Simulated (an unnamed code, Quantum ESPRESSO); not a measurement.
**TiTe2 (P-3m1): zone-centre phonons**

Wanted: the vibrations of TiTe2 (P-3m1) at Γ, by two programs.

Calculated with Quantum ESPRESSO 7.5; DFT LDA, scalar-relativistic, plane waves, GBRV ultrasoft pseudopotentials.

**What experiment says.**

“Switching of the topologically trivial and non-trivial quantum phase transitions in compressed 1T-TiTe2: Experiments and Theory” (2017, arxiv:1709.00815) quotes from earlier work for TiTe2, 1T, CdI2-type trigonal (single crystal): Raman mode (Eg, earlier experiment (Ref. 34)) 102 cm⁻¹ [literature value quoted from Ref. 34, single crystal]; Raman mode (A1g, earlier experiment (Ref. 34)) 145 cm⁻¹ [literature value quoted from Ref. 34, single crystal].

## 1. Starting point

It takes space group P-3m1 (No. 164, trigonal). Conventional cell: a = 3.777 Å, b = 3.777 Å, c = 6.498 Å, α = 90.00°, β = 90.00°, γ = 120.00°. Nearest to Ti lie 6 Te at 2.77 Å. Nearest to Te lie 3 Ti at 2.77 Å. Farther neighbours and most contacts between anions are not listed.

Structure file:

```
Ti Te
1.0
     3.77700    0.00000    0.00000
    -1.88850    3.27098    0.00000
     0.00000    0.00000    6.49800
Ti Te
1 2
Direct
  0.00000 0.00000 0.00000
  0.66667 0.33333 0.26280
  0.33333 0.66667 0.73720
```

## 2. A first look

Before anything dear is run, a loose run with smearing shows whether this is a metal and how far the cell is from rest.

The input, probe.in:

```
&CONTROL
  calculation = 'scf'
  prefix      = 'x'
  outdir      = './tmp'
  pseudo_dir  = './pseudo'
  tprnfor     = .true.
  tstress     = .true.
  verbosity   = 'high'
/
&SYSTEM
  ibrav       = 4
  celldm(1)   = 7.13749557
  celldm(3)   = 1.72041303
  nat         = 3
  ntyp        = 2
  ecutwfc     = 40.0
  ecutrho     = 240.0
  occupations = 'smearing'
  smearing    = 'gaussian'
  degauss     = 0.01
/
&ELECTRONS
  conv_thr         = 1.0d-07
  mixing_beta      = 0.7
  electron_maxstep = 100
/
ATOMIC_SPECIES
 Ti     47.8670  Ti.upf
 Te    127.6000  Te.upf
ATOMIC_POSITIONS crystal
 Ti     0.000000000   0.000000000   0.000000000
 Te     0.666666670   0.333333330   0.262800000
 Te     0.333333330   0.666666670   0.737200000
K_POINTS automatic
 6 6 4 0 0 0
```

The run is started by

```console
$ OMP_NUM_THREADS=1 mpirun -n 8 pw.x -nk 8 -in probe.in > probe.out
```

Log:

```text
[banners, grids, parts of the stress and lines that vanish by symmetry left out]
Program PWSCF v.7.5
     bravais-lattice index     =            4
     lattice parameter (alat)  =       7.1375  a.u.
[...]
kinetic-energy cutoff     =      40.0000  Ry
     charge density cutoff     =     240.0000  Ry
     scf convergence threshold =      1.0E-07
[...]
Exchange-correlation= SLA  PZ   NOGX NOGC
                           (   1   1   0   0   0   0   0)
[...]
12 Sym. Ops., with inversion, found
[...]
(     0          1          0      )
                  (     0          0          1      )
[...]
(  0.0000000  1.0000000  0.0000000 )
                  (  0.0000000  0.0000000  1.0000000 )
[...]
(    -1         -1          0      )
                  (     0          0         -1      )
[...]
(    -1          0          0      )
                  (     0          0          1      )
[...]
( -0.8660254 -0.5000000  0.0000000 )
                  (  0.0000000  0.0000000  1.0000000 )
[...]
number of k points=    24  Gaussian smearing, width (Ry)=  0.0100
[...]
End of self-consistent calculation
[...]
the Fermi energy is     7.6112 ev
!    total energy              =    -172.47792442 Ry
[...]
convergence has been achieved in  12 iterations
[...]
atom    1 type  1   force =    -0.00000000    0.00000000    0.00000000
     atom    2 type  2   force =    -0.00000000   -0.00000000   -0.01290347
     atom    3 type  2   force =     0.00000000    0.00000000    0.01290347
[...]
Total force =     0.018248     Total SCF correction =     0.000387
[...]
total   stress  (Ry/bohr**3)                   (kbar)     P=      -40.17
[...]
XML data file, charge density, pseudopotentials, collected wavefunctions

   JOB DONE.
```

Run time: 3.9 s. Hardware: 8 MPI ranks of Arm Neoverse V1, shared host; 30 s of CPU time.

Read from the output:

```
volume per atom   : 26.76 Å³
pressure          : -4.017 GPa
gap on the k-mesh : 0 eV
```

No gap opens on this mesh, so smearing is kept; the start stands at -4.0 GPa.

## 3. Relaxation

The relaxation runs at a cutoff a fifth above that of the response, since stress converges more slowly with the basis than frequencies do. Forces and stress are brought to rest with tight thresholds.

The input, relax.in:

```
&CONTROL
  calculation   = 'vc-relax'
  prefix        = 'x'
  outdir        = './tmp'
  pseudo_dir    = './pseudo'
  tprnfor       = .true.
  tstress       = .true.
  forc_conv_thr = 2.0d-05
  etot_conv_thr = 1.0d-07
  nstep         = 40
/
&SYSTEM
  ibrav       = 4
  celldm(1)   = 7.13749557
  celldm(3)   = 1.72041303
  nat         = 3
  ntyp        = 2
  ecutwfc     = 48
  ecutrho     = 288.0
  occupations = 'smearing'
  smearing    = 'mv'
  degauss     = 0.02
/
&ELECTRONS
  conv_thr         = 1.0d-11
  mixing_beta      = 0.7
  electron_maxstep = 100
/
&IONS
/
&CELL
  press_conv_thr = 0.2
/
ATOMIC_SPECIES
 Ti     47.8670  Ti.upf
 Te    127.6000  Te.upf
ATOMIC_POSITIONS crystal
 Ti     0.000000000   0.000000000   0.000000000
 Te     0.666666670   0.333333330   0.262800000
 Te     0.333333330   0.666666670   0.737200000
K_POINTS automatic
 12 12 6 0 0 0
```

The run is started by

```console
$ OMP_NUM_THREADS=1 mpirun -n 8 pw.x -nk 8 -in relax.in > relax.out
```

Log:

```text
[banners, grids, parts of the stress and lines that vanish by symmetry left out]
[banner, memory and clock lines left out]
Program PWSCF v.7.5

[...]
kinetic-energy cutoff     =      48.0000  Ry
     charge density cutoff     =     288.0000  Ry
     scf convergence threshold =      1.0E-11
[...]
energy convergence thresh.=      1.0E-07
     force convergence thresh. =      2.0E-05
     press convergence thresh. =      2.0E-01
     Exchange-correlation= SLA  PZ   NOGX NOGC
                           (   1   1   0   0   0   0   0)
[...]
12 Sym. Ops., with inversion, found
[...]
number of k points=   100  Marzari-Vanderbilt smearing, width (Ry)=  0.0200
[...]
End of self-consistent calculation
[...]
the Fermi energy is     7.6369 ev
!    total energy              =    -172.47791089 Ry
[...]
convergence has been achieved in  16 iterations
[...]
atom    1 type  1   force =    -0.00000000    0.00000000    0.00000000
     atom    2 type  2   force =    -0.00000000   -0.00000000   -0.01055931
     atom    3 type  2   force =     0.00000000    0.00000000    0.01055931
     Total force =     0.014933     Total SCF correction =     0.000001
[...]
total   stress  (Ry/bohr**3)                   (kbar)     P=      -39.63
[...]
number of bfgs steps    =   0
[...]
CELL_PARAMETERS (alat=  7.13749557)
[...]
ATOMIC_POSITIONS (crystal)
Ti              -0.0000000000        0.0000000000       -0.0000000000
Te               0.6666666700        0.3333333300        0.2619400823
Te               0.3333333300        0.6666666700        0.7380599177
[...]
New effective cutoffs (rho, wfc):  291.93   48.68
[...]
End of self-consistent calculation
[...]
the Fermi energy is     7.9009 ev
!    total energy              =    -172.48046410 Ry
[...]
convergence has been achieved in  11 iterations
[...]
atom    1 type  1   force =     0.00000000    0.00000000    0.00000000
     atom    2 type  2   force =    -0.00000000   -0.00000000   -0.00212228
     atom    3 type  2   force =    -0.00000000   -0.00000000    0.00212228
     Total force =     0.003001     Total SCF correction =     0.000001
[...]
total   stress  (Ry/bohr**3)                   (kbar)     P=      -25.45
[...]
number of bfgs steps    =   1
[...]
CELL_PARAMETERS (alat=  7.13749557)
[...]
number of bfgs steps    =  12
[...]
the Fermi energy is     8.7539 ev
!    total energy              =    -172.48315937 Ry
[...]
convergence has been achieved in   7 iterations
[...]
Total force =     0.000368     Total SCF correction =     0.000001
[...]
total   stress  (Ry/bohr**3)                   (kbar)     P=       -0.39
[...]
number of bfgs steps    =  12
[...]
resetting bfgs history
[...]
the Fermi energy is     8.7562 ev
!    total energy              =    -172.48315963 Ry
[...]
convergence has been achieved in   7 iterations
[...]
Total force =     0.000224     Total SCF correction =     0.000001
[...]
total   stress  (Ry/bohr**3)                   (kbar)     P=       -0.22
[...]
number of bfgs steps    =  12
[...]
the Fermi energy is     8.7539 ev
!    total energy              =    -172.48315937 Ry
[...]
convergence has been achieved in   7 iterations
[...]
resetting bfgs history
[...]
resetting bfgs history
[...]
resetting bfgs history
[...]
End of self-consistent calculation
[...]
the Fermi energy is     8.7562 ev
!    total energy              =    -172.48315963 Ry
[...]
convergence has been achieved in   7 iterations
[...]
Total force =     0.000224     Total SCF correction =     0.000001
[...]
total   stress  (Ry/bohr**3)                   (kbar)     P=       -0.22
[...]
number of bfgs steps    =  12
[...]
CELL_PARAMETERS (alat=  7.13749557)
[...]
ATOMIC_POSITIONS (crystal)
[...]
New effective cutoffs (rho, wfc):  303.99   50.68
[...]
End of self-consistent calculation
[...]
the Fermi energy is     8.7539 ev
!    total energy              =    -172.48315937 Ry
[...]
convergence has been achieved in   7 iterations
[...]
atom    2 type  2   force =    -0.00000000   -0.00000000   -0.00026053
     atom    3 type  2   force =     0.00000000    0.00000000    0.00026053
     Total force =     0.000368     Total SCF correction =     0.000001
[...]
total   stress  (Ry/bohr**3)                   (kbar)     P=       -0.39
[...]
number of bfgs steps    =  12
[...]
resetting bfgs history
[...]
End of BFGS Geometry Optimization
[...]
CELL_PARAMETERS (alat=  7.13749557)
[...]
ATOMIC_POSITIONS (crystal)
[...]
Te               0.6666666700        0.3333333300        0.2696103880
Te               0.3333333300        0.6666666700        0.7303896120
[...]
New effective cutoffs (rho, wfc):  304.02   50.69
[...]
XML data file, charge density, pseudopotentials, collected wavefunctions
```

Elapsed: 5.7 min, on 8 MPI ranks.

The run stopped without converging: the relaxation ran out of steps.

## 4. Relaxation

The search is taken up again from its last cell, with wider thresholds.

The input, relax.in:

```
&CONTROL
  calculation   = 'vc-relax'
  prefix        = 'x'
  outdir        = './tmp'
  pseudo_dir    = './pseudo'
  tprnfor       = .true.
  tstress       = .true.
  forc_conv_thr = 1.0d-04
  etot_conv_thr = 1.0d-06
  nstep         = 40
/
&SYSTEM
  ibrav       = 4
  celldm(1)   = 6.9461265
  celldm(3)   = 1.72030904
  nat         = 3
  ntyp        = 2
  ecutwfc     = 48
  ecutrho     = 288.0
  occupations = 'smearing'
  smearing    = 'mv'
  degauss     = 0.02
/
&ELECTRONS
  conv_thr         = 1.0d-11
  mixing_beta      = 0.7
  electron_maxstep = 100
/
&IONS
/
&CELL
  press_conv_thr = 0.5
/
ATOMIC_SPECIES
 Ti     47.8670  Ti.upf
 Te    127.6000  Te.upf
ATOMIC_POSITIONS crystal
 Ti     0.000000000   0.000000000   0.000000000
 Te     0.666666667   0.333333333   0.269610388
 Te     0.333333333   0.666666667   0.730389612
K_POINTS automatic
 12 12 6 0 0 0
```

Log:

```text
[banners, grids, parts of the stress and lines that vanish by symmetry left out]
[banner, memory and clock lines left out]
Program PWSCF v.7.5

[...]
kinetic-energy cutoff     =      48.0000  Ry
     charge density cutoff     =     288.0000  Ry
     scf convergence threshold =      1.0E-11
[...]
energy convergence thresh.=      1.0E-06
     force convergence thresh. =      1.0E-04
     press convergence thresh. =      5.0E-01
     Exchange-correlation= SLA  PZ   NOGX NOGC
                           (   1   1   0   0   0   0   0)
[...]
12 Sym. Ops., with inversion, found
[...]
number of k points=   100  Marzari-Vanderbilt smearing, width (Ry)=  0.0200
[...]
End of self-consistent calculation
[...]
the Fermi energy is     8.7562 ev
!    total energy              =    -172.48314433 Ry
[...]
convergence has been achieved in  16 iterations
[...]
atom    1 type  1   force =     0.00000000    0.00000000    0.00000000
     atom    2 type  2   force =     0.00000000   -0.00000000   -0.00015532
     atom    3 type  2   force =    -0.00000000   -0.00000000    0.00015532
     Total force =     0.000220     Total SCF correction =     0.000001
[...]
total   stress  (Ry/bohr**3)                   (kbar)     P=       -0.22
[...]
number of bfgs steps    =   0
[...]
CELL_PARAMETERS (alat=  6.94612650)
[...]
ATOMIC_POSITIONS (crystal)
Ti               0.0000000000        0.0000000000        0.0000000000
Te               0.6666666670        0.3333333330        0.2695973900
Te               0.3333333330        0.6666666670        0.7304026100
[...]
New effective cutoffs (rho, wfc):  287.90   48.00
[...]
End of self-consistent calculation
[...]
the Fermi energy is     8.7577 ev
!    total energy              =    -172.48314443 Ry
[...]
convergence has been achieved in   6 iterations
[...]
atom    1 type  1   force =    -0.00000000    0.00000000    0.00000000
     atom    2 type  2   force =     0.00000000    0.00000000   -0.00008666
     atom    3 type  2   force =     0.00000000    0.00000000    0.00008666
     Total force =     0.000123     Total SCF correction =     0.000002
[...]
total   stress  (Ry/bohr**3)                   (kbar)     P=       -0.11
[...]
bfgs converged in   2 scf cycles and   1 bfgs steps
[...]
End of BFGS Geometry Optimization
     Final enthalpy           =    -172.4831444346 Ry
     File ./tmp/x.bfgs deleted, as requested
[...]
CELL_PARAMETERS (alat=  6.94612650)
[...]
ATOMIC_POSITIONS (crystal)
Ti               0.0000000000        0.0000000000        0.0000000000
Te               0.6666666670        0.3333333330        0.2695973900
Te               0.3333333330        0.6666666670        0.7304026100
[...]
Final scf calculation at the relaxed structure.
[...]
kinetic-energy cutoff     =      48.0000  Ry
     charge density cutoff     =     288.0000  Ry
     scf convergence threshold =      1.0E-11
[...]
press convergence thresh. =      5.0E-01
     Exchange-correlation= SLA  PZ   NOGX NOGC
                           (   1   1   0   0   0   0   0)
[...]
12 Sym. Ops., with inversion, found
[...]
number of k points=   100  Marzari-Vanderbilt smearing, width (Ry)=  0.0200
[...]
End of self-consistent calculation
[...]
the Fermi energy is     8.7577 ev
!    total energy              =    -172.48314441 Ry
[...]
convergence has been achieved in  15 iterations
[...]
atom    1 type  1   force =    -0.00000000    0.00000000   -0.00000000
     atom    2 type  2   force =    -0.00000000    0.00000000   -0.00008655
     atom    3 type  2   force =     0.00000000   -0.00000000    0.00008655
     Total force =     0.000122     Total SCF correction =     0.000002
[...]
total   stress  (Ry/bohr**3)                   (kbar)     P=       -0.10
[...]
XML data file, charge density, pseudopotentials, collected wavefunctions
```

Run time: 39 s. Hardware: 8 MPI ranks; 5.2 min of CPU time.

Little changed from the start: no atom moved by 0.005 Å and no cell edge by 0.1 %.

The last row of the table of steps is pw.x's closing run on a basis chosen anew for the final cell, so its energy can jump.

Numbers from this step:

| Item | Value |
| --- | --- |
| volume per atom | 24.66 Å³ |
| pressure | -0.01 GPa |

## 5. Self-consistent run for the response

The response is built on this ground state, so it is converged far tighter than an energy would need. Smearing stays on, as the first look found no gap above 0.3 eV.

The input, scf.in:

```
&CONTROL
  calculation = 'scf'
  prefix      = 'x'
  outdir      = './tmp'
  pseudo_dir  = './pseudo'
  tprnfor     = .true.
  tstress     = .true.
/
&SYSTEM
  ibrav       = 4
  celldm(1)   = 6.94581486
  celldm(3)   = 1.72034737
  nat         = 3
  ntyp        = 2
  ecutwfc     = 40.0
  ecutrho     = 240.0
  occupations = 'smearing'
  smearing    = 'mv'
  degauss     = 0.02
/
&ELECTRONS
  conv_thr         = 1.0d-12
  mixing_beta      = 0.7
  electron_maxstep = 100
/
ATOMIC_SPECIES
 Ti     47.8670  Ti.upf
 Te    127.6000  Te.upf
ATOMIC_POSITIONS crystal
 Ti     0.000000000   0.000000000   0.000000000
 Te     0.666666667   0.333333333   0.269597390
 Te     0.333333333   0.666666667   0.730402610
K_POINTS automatic
 12 12 6 0 0 0
```

The run is started by

```console
$ OMP_NUM_THREADS=1 mpirun -n 8 pw.x -nk 8 -in scf.in > scf.out
```

Log:

```text
[banners, grids, parts of the stress and lines that vanish by symmetry left out]
[banner, memory and clock lines left out]
Program PWSCF v.7.5

[...]
kinetic-energy cutoff     =      40.0000  Ry
     charge density cutoff     =     240.0000  Ry
     scf convergence threshold =      1.0E-12
[...]
Exchange-correlation= SLA  PZ   NOGX NOGC
                           (   1   1   0   0   0   0   0)
[...]
12 Sym. Ops., with inversion, found
[...]
number of k points=   100  Marzari-Vanderbilt smearing, width (Ry)=  0.0200
[...]
End of self-consistent calculation
[...]
the Fermi energy is     8.7578 ev
!    total energy              =    -172.48308101 Ry
[...]
convergence has been achieved in  17 iterations
[...]
atom    1 type  1   force =    -0.00000000   -0.00000000    0.00000000
     atom    2 type  2   force =     0.00000000    0.00000000   -0.00008561
     atom    3 type  2   force =    -0.00000000   -0.00000000    0.00008561
     Total force =     0.000121     Total SCF correction =     0.000001
[...]
total   stress  (Ry/bohr**3)                   (kbar)     P=       -0.10
[...]
XML data file, charge density, pseudopotentials, collected wavefunctions
```

The job ended after 15 s (8 MPI ranks).

Numbers from this step:

* pressure: -0.01033 GPa

The cell stands at -0.010 GPa, close enough for phonons.

(Continued in part 2 of 3.)

[Host names and launcher messages were left out of these logs when they were recorded.]

[Logs are printed without paths, hosts, clocks, repeated set-up lines and the standing remarks that a program may print on its own settings, such as how far it seeks lower states.]

[Hosts, paths, dates, database ids (printed as entryN), source tags and the programs' standing remarks are cut or masked in the printed files.]
